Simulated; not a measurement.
# Magnetic state of GdAl8Fe4 from several starts

Wanted: the moments of GdAl8Fe4 and the energy of each order that was tried.

Main program and level: unnamed code; PBE with U = 6 eV on Gd f; plane-wave spin-polarised DFT, collinear, default PAW files, self-consistent single point.

**1. The structure**

It takes space group I4/mmm (No. 139, tetragonal). The conventional cell has a = 8.885 Å, b = 8.885 Å, c = 5.104 Å, α = 90.00°, β = 90.00°, γ = 90.00°. Nearest to Gd lie 12 Al at 3.02 to 3.22 Å. Nearest to Al lie 4 Fe at 2.68 Å and 5 Al at 2.76 to 2.86 Å and 1 Gd at 3.02 Å. Nearest to Al lie 4 Fe at 2.58 Å and 6 Al at 2.76 to 2.86 Å and 2 Gd at 3.22 Å. Fe has 2 Fe at 2.55 Å and 8 Al at 2.58 to 2.68 Å nearest. Farther neighbours are not listed.

**2. Order 1, typed as ferro +++++**

The first start has every moment pointing the same way.

input.yaml

```yaml
crystal:
  lattice:
    - [-4.442544, 4.442544, 2.551876]
    - [4.442544, -4.442544, 2.551876]
    - [4.442544, 4.442544, -2.551876]
  atoms:
    - { symbol: Gd, position: [0.0, 0.0, 0.0], spin: 7.0 }
    - { symbol: Al, position: [0.339767, 0.0, 0.339767] }
    - { symbol: Al, position: [0.660233, 0.0, 0.660233] }
    - { symbol: Al, position: [0.0, 0.660233, 0.660233] }
    - { symbol: Al, position: [0.0, 0.339767, 0.339767] }
    - { symbol: Al, position: [0.279533, 0.5, 0.779533] }
    - { symbol: Al, position: [0.720467, 0.5, 0.220467] }
    - { symbol: Al, position: [0.5, 0.720467, 0.220467] }
    - { symbol: Al, position: [0.5, 0.279533, 0.779533] }
    - { symbol: Fe, position: [0.0, 0.0, 0.5], spin: 2.8 }
    - { symbol: Fe, position: [0.5, 0.5, 0.5], spin: 2.8 }
    - { symbol: Fe, position: [0.0, 0.5, 0.0], spin: 2.8 }
    - { symbol: Fe, position: [0.5, 0.0, 0.0], spin: 2.8 }
magnetization:
  spin_polarized: true
kpoints:
  mp_grid: { grid: [10, 10, 10] }
hamiltonian:
  xc: pbe
  hubbard: { sites: [{ species: Gd, l: f, u_eff: 6.0 }] }
scf:
  occupations: { method: fermi_dirac, width: 0.1 }
  lower_state_search: "off"
checkpoint:
  write: ground.run
  compress: false
  write_wavefunctions: false
  write_every: 100000
```

On the command line:

```sh
$ dft run input.yaml --threads 4 --pin off --max-ram 15360MiB --backend cpu --events-out ev --progress --plain --runs-dir out
```

Numbers of over 12 decimals in the logs are rounded to 6 here.

Log:

```text
Gd: projections on atomic orbitals take those of the free atom [Kr 4d10] 4f7 5s2 5p6 5d1 6s2, of charge +0.00 (hamiltonian.pseudopotentials.projection_atoms); the dataset's partial waves leave at most 2.5e-4 of an orbital's norm unspanned inside its sphere
Al: projections on atomic orbitals take those of the free atom [Ne] 3s2 3p1, of charge +0.00 (hamiltonian.pseudopotentials.projection_atoms); the dataset's partial waves leave at most 3.3e-8 of an orbital's norm unspanned inside its sphere
Fe: projections on atomic orbitals take those of the free atom [Ne] 3s2 3p6 3d6 4s2, of charge +0.00 (hamiltonian.pseudopotentials.projection_atoms); the dataset's partial waves leave at most 1.1e-6 of an orbital's norm unspanned inside its sphere
Engine: dft, aarch64-unknown-linux-gnu
Pseudopotentials: kind: paw
Pseudopotential: Gd, paw, valence charge 18, recommended cutoff 420 eV (normal), Gd.paw
Pseudopotential: Al, paw, valence charge 3, recommended cutoff 420 eV (normal), Al.paw
Pseudopotential: Fe, paw, valence charge 16, recommended cutoff 420 eV (normal), Fe.paw
Functional definition: PBE
  parameter kappa = 0.804
  parameter beta = 0.066725
  exchange = pbe_x(kappa = kappa, mu = beta*pi^2/3)
  correlation = pbe_c(beta = beta)
Crystal: 13 atoms, lattice volume = 201.457 Å³
Basis set: ecut = 420 eV, 3949 PW (Γ)
Bands: 76, of which v1, the nominal top of the filled ones, is band 53 counted from 1 (52 counted from 0)
Symmetry: 16 space group operations
Space group: I4/mmm (ITA 139), of the structure as read, at distance tolerance 5.9e-5 Å
Magnetic group: BNS 139.531 (UNI 1191), of the structure as read, at distance tolerance 5.9e-5 Å
k-points: 102 of 1000
Non-local potential: Gd, projectors of the file, l = 0: 3, l = 1: 2, l = 2: 2, l = 3: 3
Non-local potential: Al, projectors of the file, l = 0: 2, l = 1: 2, l = 2: 1
Non-local potential: Fe, projectors of the file, l = 0: 3, l = 1: 2, l = 2: 3, l = 3: 1
PAW form: soft (Blöchl's): semilocal exchange-correlation on the pseudo side does not see the compensation charge
PAW one-centre angular grid: Gd, 590 points (default); XC on 64 Gauss nodes
PAW one-centre angular grid: Al, 110 points (default); XC on 64 Gauss nodes
PAW one-centre angular grid: Fe, 590 points (default); XC on 64 Gauss nodes
Initial density: superposition of atomic densities (chi_scale 0.1, normalization cell, long waves kept (reshape's long-wave potential 0.01 eV rms))
Starting moments: Σ|m| = 18.2 μB on 5 of 13 sites
Initial wavefunctions: pseudopotential atomic-orbital guess
Functional: x = pbe(κ = 0.804, μ = 0.219515), c = pbe(β = 0.066725)
SCF iter   1: F=—  HF=-31557.655745 eV  |F-HF|=—  |Δ(HF+E_count)|=         —  Δρ=1.30e-1 (↑1.07e-1 ↓1.30e-1)  dr2=1.10e1  dr2_m=2.53e1  M=14.327 μB ∫|m|=15.517 μB  β_m=0.30  ethr=3.10e-3  ⟨swp⟩=7.9  Hψ=67097  notcnv=0  defer=4
preconditioner: auto → Kerker (q_TF=auto, 2.451 Å⁻¹)  [metal: Δε(μ)=0.003 eV  Ē_g=7.102 eV  σ=0.100 eV  W_gap=0.01  n_scr=44 (ndim 8)  ℏωp=21.7 eV  f_vac=0.000  D(μ)=8.19/eV (n_scr^D=62)]
spin=Collinear: Kerker preconditioning applied to the charge; magnetization (m = ρ↑ − ρ↓) channel mixes plain (no charge-response kernel on spin).
SCF iter   2: F=—  HF=-31558.643920 eV  |F-HF|=—  |Δ(HF+E_count)|=   9.88e-1  Δρ=8.71e-2 (↑8.64e-2 ↓8.71e-2)  dr2=5.25e0  dr2_m=1.30e1  M=14.299 μB ∫|m|=15.635 μB  β_m=0.30  ethr=3.10e-3  ⟨swp⟩=2.2  Hψ=24577  notcnv=0  defer=1375
SCF iter   3: F=—  HF=-31559.075837 eV  |F-HF|=—  |Δ(HF+E_count)|=   4.32e-1  Δρ=6.89e-2 (↑5.72e-2 ↓6.89e-2)  dr2=4.47e0  dr2_m=7.08e0  M=13.763 μB ∫|m|=15.136 μB  β_m=0.30  ethr=3.10e-3  ⟨swp⟩=2.9  Hψ=25308  notcnv=0  defer=1272
SCF iter   4: F=—  HF=-31558.760768 eV  |F-HF|=—  |Δ(HF+E_count)|=   3.15e-1  Δρ=4.59e-2 (↑4.59e-2 ↓4.33e-2)  dr2=6.34e-2  dr2_m=3.65e0  M=13.987 μB ∫|m|=15.426 μB  β_m=0.30  ethr=3.10e-3  ⟨swp⟩=2.9  Hψ=26056  notcnv=0  defer=992
SCF iter   5: F=—  HF=-31559.034181 eV  |F-HF|=—  |Δ(HF+E_count)|=   2.73e-1  Δρ=3.27e-2 (↑3.27e-2 ↓3.20e-2)  dr2=2.83e-2  dr2_m=1.92e0  M=13.764 μB ∫|m|=15.241 μB  β_m=0.30  ethr=5.98e-5  ⟨swp⟩=2.6  Hψ=24038  notcnv=0  defer=973
SCF iter   6: F=—  HF=-31559.181092 eV  |F-HF|=—  |Δ(HF+E_count)|=   1.47e-1  Δρ=2.34e-2 (↑2.34e-2 ↓2.34e-2)  dr2=5.52e-3  dr2_m=1.01e0  M=13.625 μB ∫|m|=15.122 μB  β_m=0.30  ethr=2.67e-5  ⟨swp⟩=2.5  Hψ=24996  notcnv=0  defer=970
SCF iter   7: F=—  HF=-31559.267610 eV  |F-HF|=—  |Δ(HF+E_count)|=   8.65e-2  Δρ=1.75e-2 (↑1.75e-2 ↓1.74e-2)  dr2=1.33e-3  dr2_m=5.60e-1  M=13.508 μB ∫|m|=15.012 μB  β_m=0.30  ethr=5.21e-6  ⟨swp⟩=2.0  Hψ=22416  notcnv=0  defer=966
SCF iter   8: F=—  HF=-31559.318317 eV  |F-HF|=—  |Δ(HF+E_count)|=   5.07e-2  Δρ=1.30e-2 (↑1.30e-2 ↓1.30e-2)  dr2=1.90e-3  dr2_m=3.13e-1  M=13.416 μB ∫|m|=14.918 μB  β_m=0.30  ethr=1.25e-6  ⟨swp⟩=2.2  Hψ=28134  notcnv=0  defer=978
SCF iter   9: F=—  HF=-31559.346878 eV  |F-HF|=—  |Δ(HF+E_count)|=   2.86e-2  Δρ=9.76e-3 (↑9.76e-3 ↓9.69e-3)  dr2=1.40e-4  dr2_m=1.75e-1  M=13.354 μB ∫|m|=14.850 μB  β_m=0.30  ethr=1.25e-6  ⟨swp⟩=2.2  Hψ=27046  notcnv=0  defer=972
Mixer restart at iter 9: flushing history
spin-set hold released at iteration 9 (site moments contracting): the magnetisation degrees of freedom join the quasi-Newton model from the next iteration; the mixer history was flushed
[...]
SCF iter  11: F=—  HF=-31559.392105 eV  |F-HF|=—  |Δ(HF+E_count)|=   2.83e-2  Δρ=3.04e-3 (↑3.04e-3 ↓4.66e-4)  dr2=1.56e-2  dr2_m=4.54e-3  M=13.101 μB ∫|m|=14.530 μB  β_m=0.82  ethr=1.32e-7  ⟨swp⟩=3.2  Hψ=36796  notcnv=0  defer=983
SCF iter  12: F=—  HF=-31559.402819 eV  |F-HF|=—  |Δ(HF+E_count)|=   1.07e-2  Δρ=5.78e-3 (↑2.32e-3 ↓5.78e-3)  dr2=1.34e-1  dr2_m=5.92e-3  M=12.999 μB ∫|m|=14.399 μB  β_m=0.65  ethr=1.32e-7  ⟨swp⟩=3.8  Hψ=39547  notcnv=0  defer=1012  recentre
SCF iter  13: F=—  HF=-31559.392667 eV  |F-HF|=—  |Δ(HF+E_count)|=   1.02e-2  Δρ=4.21e-4 (↑4.21e-4 ↓1.38e-4)  dr2=1.88e-4  dr2_m=1.30e-4  M=13.006 μB ∫|m|=14.372 μB  β_m=0.65  ethr=1.32e-7  ⟨swp⟩=3.1  Hψ=35381  notcnv=0  defer=1036
SCF iter  14: F=—  HF=-31559.392698 eV  |F-HF|=—  |Δ(HF+E_count)|=   3.09e-5  Δρ=1.12e-4 (↑1.12e-4 ↓9.33e-5)  dr2=5.54e-6  dr2_m=1.78e-5  M=12.991 μB ∫|m|=14.345 μB  β_m=0.62  ethr=1.32e-7  ⟨swp⟩=2.2  Hψ=24803  notcnv=0  defer=1036
SCF iter  15: F=—  HF=-31559.392630 eV  |F-HF|=—  |Δ(HF+E_count)|=   6.79e-5  Δρ=5.47e-5 (↑4.49e-5 ↓5.47e-5)  dr2=2.71e-6  dr2_m=4.00e-6  M=12.989 μB ∫|m|=14.340 μB  β_m=0.81  ethr=5.23e-9  ⟨swp⟩=2.4  Hψ=22866  notcnv=0  defer=1008
SCF iter  16: F=—  HF=-31559.392641 eV  |F-HF|=—  |Δ(HF+E_count)|=   1.04e-5  Δρ=2.26e-5 (↑1.55e-5 ↓2.26e-5)  dr2=2.34e-6  dr2_m=1.56e-7  M=12.988 μB ∫|m|=14.336 μB  β_m=0.90  ethr=2.55e-9  ⟨swp⟩=2.0  Hψ=23826  notcnv=0  defer=1002
SCF iter  17: F=—  HF=-31559.392641 eV  |F-HF|=—  |Δ(HF+E_count)|=   3.20e-7  Δρ=4.99e-6 (↑3.75e-6 ↓4.99e-6)  dr2=1.13e-7  dr2_m=8.37e-9  M=12.988 μB ∫|m|=14.337 μB  β_m=0.95  ethr=2.21e-9  ⟨swp⟩=2.1  Hψ=19484  notcnv=0  defer=1002
iter 18 met the thresholds in force, and the SCF goes on: an eigenvalue changes by 0.58 meV, over its tolerance of 0.50 meV (output.eigenvalues, Limitations)
SCF iter  18: F=-31559.392641 eV  HF=-31559.392641 eV  |F-HF|=3.23e-8  |Δ(HF+E_count)|=   1.98e-8  Δρ=2.28e-6 (↑2.16e-6 ↓2.28e-6)  dr2=3.18e-8  dr2_m=7.87e-10  M=12.988 μB ∫|m|=14.337 μB  β_m=0.86  ethr=9.43e-11  ⟨swp⟩=10.9  Hψ=48706  notcnv=0
SCF iter  19: F=-31559.392641 eV  HF=-31559.392641 eV  |F-HF|=1.82e-11  |Δ(HF+E_count)|=   1.53e-9  Δρ=3.60e-7 (↑2.77e-7 ↓3.60e-7)  dr2=2.84e-10  dr2_m=8.09e-11  M=12.988 μB ∫|m|=14.337 μB  ethr=3.00e-11  ⟨swp⟩=1.0  Hψ=34360  notcnv=0
SCF 1 converged in 19 iterations: F = -31559.392641 eV  dr2 = 2.84e-10
  greatest PAW one-centre occupation: 1.001 electrons in one spin orbital (limit 2), on the Fe atom at site 10 (counted from 0), in its partial waves of l = 1
SCF converged after 19 iterations
an eigenvalue changed by more than its tolerance at an iteration that met the thresholds in force, so the SCF went on 1 time: the last check found none over its tolerance
Magnetization: 12.9879 μB (59.4939 up, 46.5061 down)
Absolute magnetization: 14.3394 μB (∫|ρ↑−ρ↓|, with the PAW one-centre terms)
Spin contamination: 0.3337 ħ² per cell (⟨S²⟩ above its minimum at these occupations)
Per-site moments (μB) at R_I (Å): [(7.025416, 1.245280), (-0.036539, 1.106716), (-0.036539, 1.106716), (-0.036539, 1.106716), (-0.036539, 1.106716), (-0.039506, 1.062211), (-0.039506, 1.062211), (-0.039506, 1.062211), (-0.039506, 1.062211), (1.594573, 1.05264885), (1.594573, 1.05264885), (1.594573, 1.05264885), (1.594573, 1.05264885)]
Free energy (F): -31559.392641 eV
Harris-Foulkes:  -31559.392641 eV  (|F-HF|=1.82e-11)
Internal energy: -31559.132036 eV  (E = F + TS)
E sigma→0 (E₀):  -31559.262339 eV
Entropy (-TS):   -0.260605 eV (-20.047 meV/atom)
Fermi energy:    11.148410 eV
--- Per-component energies (eV) ---
  E_band       = -1216.198579
  E_kinetic    = 1998.278959
  E_local      = -16017.244378  (includes V_loc(G=0)·N_el)
  E_nonlocal   = 1234.590690
  E_hartree    = 7005.029742
  E_xc         = -1026.311922
  E_vxc        = -1096.523798  (∫ρ·V_xc dr)
  E_hubbard    = 0.084778  (on-site DFT+U / exact-exchange correction)
  E_vhub       = -20.882434  (the Hubbard potential's part of the band-sum identity)
  E_paw        = -15650.021127  (= ΣΔE_a)
  E_vpaw       = -1324.481767  (= ΣTr[D̂ρ^β])
  E_aug_tail   = 0.003429  (compensation charges beyond the density's cutoff)
  E_ewald      = -9103.542209
  E_smearing   = -0.260605  (= −TS)
  E_closure    = 0.000000  (closes the sum)
  Σ components = -31559.392641   (vs F -31559.392641, Δ=0.00e0)
Occupation matrices written to <dir>
```

The job ended after 1.9 min (4 threads of Arm Neoverse V1, shared host; peak memory 2.7 GiB; 7.3 min of CPU time).

The column dr2 measures how far the density is from self-consistency, as an energy; F and HF (Harris–Foulkes) agree once it is small.

Site moment by atom:

```tsv
atom	site moment (μB)
Gd1	7.03
Al2	-0.04
Al3	-0.04
Al4	-0.04
Al5	-0.04
Al6	-0.04
Al7	-0.04
Al8	-0.04
Al9	-0.04
Fe10	1.59
Fe11	1.59
Fe12	1.59
Fe13	1.59
```

The run ends ferromagnetic, with moments up to 7.03 μB.

**3. Run 2 (ferri ++−+−)**

Now an order with opposed moments, at the same cutoff and smearing.

Edit input.yaml of step 2 so:

```diff
@@ -16,5 +16,5 @@
     - { symbol: Fe, position: [0.0, 0.0, 0.5], spin: 2.8 }
-    - { symbol: Fe, position: [0.5, 0.5, 0.5], spin: 2.8 }
+    - { symbol: Fe, position: [0.5, 0.5, 0.5], spin: -2.8 }
     - { symbol: Fe, position: [0.0, 0.5, 0.0], spin: 2.8 }
-    - { symbol: Fe, position: [0.5, 0.0, 0.0], spin: 2.8 }
+    - { symbol: Fe, position: [0.5, 0.0, 0.0], spin: -2.8 }
 magnetization:
@@ -34 +34,6 @@
   write_every: 100000
+output:
+  write_density: true
+  write_potential: true
+  elf: true
+  volumetric_format: npy
```

Log:

```text
Gd: projections on atomic orbitals take those of the free atom [Kr 4d10] 4f7 5s2 5p6 5d1 6s2, of charge +0.00 (hamiltonian.pseudopotentials.projection_atoms); the dataset's partial waves leave at most 2.5e-4 of an orbital's norm unspanned inside its sphere
Al: projections on atomic orbitals take those of the free atom [Ne] 3s2 3p1, of charge +0.00 (hamiltonian.pseudopotentials.projection_atoms); the dataset's partial waves leave at most 3.3e-8 of an orbital's norm unspanned inside its sphere
Fe: projections on atomic orbitals take those of the free atom [Ne] 3s2 3p6 3d6 4s2, of charge +0.00 (hamiltonian.pseudopotentials.projection_atoms); the dataset's partial waves leave at most 1.1e-6 of an orbital's norm unspanned inside its sphere
Engine: dft, aarch64-unknown-linux-gnu
Pseudopotentials: kind: paw
Pseudopotential: Gd, paw, valence charge 18, recommended cutoff 420 eV (normal), Gd.paw
Pseudopotential: Al, paw, valence charge 3, recommended cutoff 420 eV (normal), Al.paw
Pseudopotential: Fe, paw, valence charge 16, recommended cutoff 420 eV (normal), Fe.paw
Functional definition: PBE
  parameter kappa = 0.804
  parameter beta = 0.066725
  exchange = pbe_x(kappa = kappa, mu = beta*pi^2/3)
  correlation = pbe_c(beta = beta)
Crystal: 13 atoms, lattice volume = 201.457 Å³
Basis set: ecut = 420 eV, 3949 PW (Γ)
Bands: 76, of which v1, the nominal top of the filled ones, is band 53 counted from 1 (52 counted from 0)
Symmetry: 4 space group operations
Space group: C2/m (ITA 12), of the structure as read, at distance tolerance 5.9e-5 Å
Magnetic group: BNS 12.58 (UNI 65), of the structure as read, at distance tolerance 5.9e-5 Å
k-points: 282 of 1000
Non-local potential: Gd, projectors of the file, l = 0: 3, l = 1: 2, l = 2: 2, l = 3: 3
Non-local potential: Al, projectors of the file, l = 0: 2, l = 1: 2, l = 2: 1
Non-local potential: Fe, projectors of the file, l = 0: 3, l = 1: 2, l = 2: 3, l = 3: 1
PAW form: soft (Blöchl's): semilocal exchange-correlation on the pseudo side does not see the compensation charge
PAW one-centre angular grid: Gd, 590 points (default); XC on 64 Gauss nodes
PAW one-centre angular grid: Al, 110 points (default); XC on 64 Gauss nodes
PAW one-centre angular grid: Fe, 590 points (default); XC on 64 Gauss nodes
Initial density: superposition of atomic densities (chi_scale 0.1, normalization cell, long waves kept (reshape's long-wave potential 0.01 eV rms))
Starting moments: Σ|m| = 18.2 μB on 5 of 13 sites
Initial wavefunctions: pseudopotential atomic-orbital guess
Functional: x = pbe(κ = 0.804, μ = 0.219515), c = pbe(β = 0.066725)
SCF iter   1: F=—  HF=-31556.997753 eV  |F-HF|=—  |Δ(HF+E_count)|=         —  Δρ=1.30e-1 (↑1.12e-1 ↓1.30e-1)  dr2=1.18e1  dr2_m=2.62e1  M=7.633 μB ∫|m|=15.295 μB  β_m=0.30  ethr=3.10e-3  ⟨swp⟩=7.2  Hψ=183953  notcnv=0  defer=368
[...]
spin=Collinear: Kerker preconditioning applied to the charge; magnetization (m = ρ↑ − ρ↓) channel mixes plain (no charge-response kernel on spin).
SCF iter   2: F=—  HF=-31557.905412 eV  |F-HF|=—  |Δ(HF+E_count)|=   9.08e-1  Δρ=9.40e-2 (↑8.38e-2 ↓9.40e-2)  dr2=5.40e0  dr2_m=1.35e1  M=7.460 μB ∫|m|=15.466 μB  β_m=0.30  ethr=3.10e-3  ⟨swp⟩=2.3  Hψ=68122  notcnv=0  defer=3753
SCF iter   3: F=—  HF=-31558.407530 eV  |F-HF|=—  |Δ(HF+E_count)|=   5.02e-1  Δρ=6.67e-2 (↑6.42e-2 ↓6.67e-2)  dr2=5.22e0  dr2_m=7.53e0  M=7.608 μB ∫|m|=14.823 μB  β_m=0.30  ethr=3.10e-3  ⟨swp⟩=2.3  Hψ=62724  notcnv=0  defer=3380
SCF iter   4: F=—  HF=-31558.091085 eV  |F-HF|=—  |Δ(HF+E_count)|=   3.16e-1  Δρ=5.78e-2 (↑4.44e-2 ↓5.78e-2)  dr2=4.08e0  dr2_m=4.10e0  M=6.574 μB ∫|m|=14.989 μB  β_m=0.30  ethr=3.10e-3  ⟨swp⟩=2.8  Hψ=71211  notcnv=0  defer=2863
SCF iter   5: F=—  HF=-31558.239755 eV  |F-HF|=—  |Δ(HF+E_count)|=   1.49e-1  Δρ=3.61e-2 (↑3.61e-2 ↓3.21e-2)  dr2=1.12e-1  dr2_m=2.12e0  M=7.228 μB ∫|m|=14.804 μB  β_m=0.30  ethr=3.10e-3  ⟨swp⟩=2.1  Hψ=52445  notcnv=0  defer=2936
SCF iter   6: F=—  HF=-31558.375096 eV  |F-HF|=—  |Δ(HF+E_count)|=   1.35e-1  Δρ=2.58e-2 (↑2.58e-2 ↓2.51e-2)  dr2=2.79e-2  dr2_m=1.19e0  M=7.117 μB ∫|m|=14.575 μB  β_m=0.30  ethr=1.06e-4  ⟨swp⟩=2.0  Hψ=58512  notcnv=0  defer=2988
SCF iter   7: F=—  HF=-31558.456178 eV  |F-HF|=—  |Δ(HF+E_count)|=   8.11e-2  Δρ=1.93e-2 (↑1.93e-2 ↓1.89e-2)  dr2=9.32e-3  dr2_m=6.69e-1  M=7.111 μB ∫|m|=14.421 μB  β_m=0.30  ethr=2.63e-5  ⟨swp⟩=2.5  Hψ=69068  notcnv=0  defer=3241
SCF iter   8: F=—  HF=-31558.508167 eV  |F-HF|=—  |Δ(HF+E_count)|=   5.20e-2  Δρ=1.53e-2 (↑1.51e-2 ↓1.53e-2)  dr2=3.70e-3  dr2_m=4.26e-1  M=7.062 μB ∫|m|=14.239 μB  β_m=0.30  ethr=8.79e-6  ⟨swp⟩=2.1  Hψ=66120  notcnv=0  defer=3262
SCF iter   9: F=—  HF=-31558.543303 eV  |F-HF|=—  |Δ(HF+E_count)|=   3.51e-2  Δρ=1.23e-2 (↑1.23e-2 ↓1.22e-2)  dr2=2.87e-3  dr2_m=2.78e-1  M=7.035 μB ∫|m|=14.084 μB  β_m=0.30  ethr=3.49e-6  ⟨swp⟩=2.1  Hψ=70511  notcnv=0  defer=3305
[...]
spin-set hold released at iteration 12 (site moments contracting): the magnetisation degrees of freedom join the quasi-Newton model from the next iteration; the mixer history was flushed
[...]
SCF iter  42: F=—  HF=-31558.654327 eV  |F-HF|=—  |Δ(HF+E_count)|=   1.78e-4  Δρ=1.64e-4 (↑9.65e-5 ↓1.64e-4)  dr2=3.97e-5  dr2_m=2.22e-5  M=7.211 μB ∫|m|=11.586 μB  β_m=1.00  ethr=1.06e-9  ⟨swp⟩=3.6  Hψ=107522  notcnv=0  defer=3591  recentre
[...]
SCF iter  48: F=—  HF=-31558.654979 eV  |F-HF|=—  |Δ(HF+E_count)|=   2.45e-4  Δρ=1.75e-4 (↑1.19e-4 ↓1.75e-4)  dr2=2.95e-5  dr2_m=3.43e-5  M=7.195 μB ∫|m|=11.569 μB  β_m=1.00  ethr=8.90e-10  ⟨swp⟩=3.4  Hψ=104173  notcnv=0  defer=3577
SCF iter  49: F=—  HF=-31558.655105 eV  |F-HF|=—  |Δ(HF+E_count)|=   1.26e-4  Δρ=1.44e-4 (↑1.32e-4 ↓1.44e-4)  dr2=8.83e-6  dr2_m=3.26e-5  M=7.198 μB ∫|m|=11.551 μB  β_m=1.00  ethr=8.90e-10  ⟨swp⟩=3.1  Hψ=100984  notcnv=0  defer=3578
SCF iter  50: F=—  HF=-31558.655096 eV  |F-HF|=—  |Δ(HF+E_count)|=   8.81e-6  Δρ=1.39e-4 (↑1.39e-4 ↓1.34e-4)  dr2=9.19e-6  dr2_m=3.19e-5  M=7.202 μB ∫|m|=11.547 μB  β_m=0.04  ethr=8.90e-10  ⟨swp⟩=2.0  Hψ=71027  notcnv=0  defer=3578
SCF iter  51: F=—  HF=-31558.655058 eV  |F-HF|=—  |Δ(HF+E_count)|=   3.82e-5  Δρ=1.31e-4 (↑1.31e-4 ↓1.28e-4)  dr2=1.36e-6  dr2_m=3.00e-5  M=7.200 μB ∫|m|=11.546 μB  β_m=0.17  ethr=8.90e-10  ⟨swp⟩=2.0  Hψ=71244  notcnv=0  defer=3577
Error: SIGTERM received: cancelled by the caller after 51 completed SCF iterations
```

Run time: 12 min. Hardware: 4 threads; peak memory 6.3 GiB.

Residual by cycle:

cycle, log10 residual and a bar from the least value:
```
        1        1.1 ##############################
        6       -1.6 ###################
       10       -2.9 #############
       15        0.3 ###########################
       19       -0.2 ########################
       24       -3.5 ##########
       28       -4.0 ########
       33       -5.6 #
       37       -5.1 ###
       42       -4.4 ######
       46       -5.1 ###
       51       -5.9
```

The run was cut off at its time limit.

After 51 cycles the residual stands at 1.4e-6.

The program's message: “Error: SIGTERM received: cancelled by the caller after 51 completed SCF iterations”

**4. Start 3: ferri +−−−−**

The density is converged from the given moments; the state reached depends on that start.

Edit input.yaml of step 3 so:

```diff
@@ -15,5 +15,5 @@
     - { symbol: Al, position: [0.5, 0.279533, 0.779533] }
-    - { symbol: Fe, position: [0.0, 0.0, 0.5], spin: 2.8 }
+    - { symbol: Fe, position: [0.0, 0.0, 0.5], spin: -2.8 }
     - { symbol: Fe, position: [0.5, 0.5, 0.5], spin: -2.8 }
-    - { symbol: Fe, position: [0.0, 0.5, 0.0], spin: 2.8 }
+    - { symbol: Fe, position: [0.0, 0.5, 0.0], spin: -2.8 }
     - { symbol: Fe, position: [0.5, 0.0, 0.0], spin: -2.8 }
@@ -34,6 +34 @@
   write_every: 100000
-output:
-  write_density: true
-  write_potential: true
-  elf: true
-  volumetric_format: npy
```

Log:

```text
[...]
Crystal: 13 atoms, lattice volume = 201.457 Å³
Basis set: ecut = 420 eV, 3949 PW (Γ)
Bands: 76, of which v1, the nominal top of the filled ones, is band 53 counted from 1 (52 counted from 0)
Symmetry: 16 space group operations
[...]
k-points: 102 of 1000
[...]
Starting moments: Σ|m| = 18.2 μB on 5 of 13 sites
[...]
Free energy (F): -31559.463661 eV
[...]
Internal energy: -31559.207550 eV  (E = F + TS)
E sigma→0 (E₀):  -31559.335605 eV
Entropy (-TS):   -0.256111 eV (-19.701 meV/atom)
Fermi energy:    11.143212 eV
[...]
Occupation matrices written to <dir>
[key lines of the parts left out:]
SCF converged after 17 iterations
Magnetization: 1.2027 μB (53.6013 up, 52.3987 down)
```

Elapsed: 90 s, on 4 threads; peak memory 2.7 GiB.

Site moment by atom:

```tsv
atom	site moment (μB)
Gd1	7.15
Al2	0.03
Al3	0.03
Al4	0.03
Al5	0.03
Al6	0.03
Al7	0.03
Al8	0.03
Al9	0.03
Fe10	-1.64
Fe11	-1.64
Fe12	-1.64
Fe13	-1.64
```

The run ends ferrimagnetic, with moments up to 7.15 μB, 5.46 meV an atom below the first run in free energy.

(Part 1 of 2 ends here.)

[Logs and program files are shortened in this print: banners, set-up blocks, solver, clock and traceback lines can be left out without a mark of their own.]

[Logs are printed without paths, hosts, clocks, repeated set-up lines and the standing remarks that a program may print on its own settings, such as how far it seeks lower states.]

[Hosts, paths, dates, database ids (printed as entryN), source tags and the programs' standing remarks are cut or masked in the printed files.]

[Where a cell is said to come from a database of computed structures, the database is the Materials Project.]
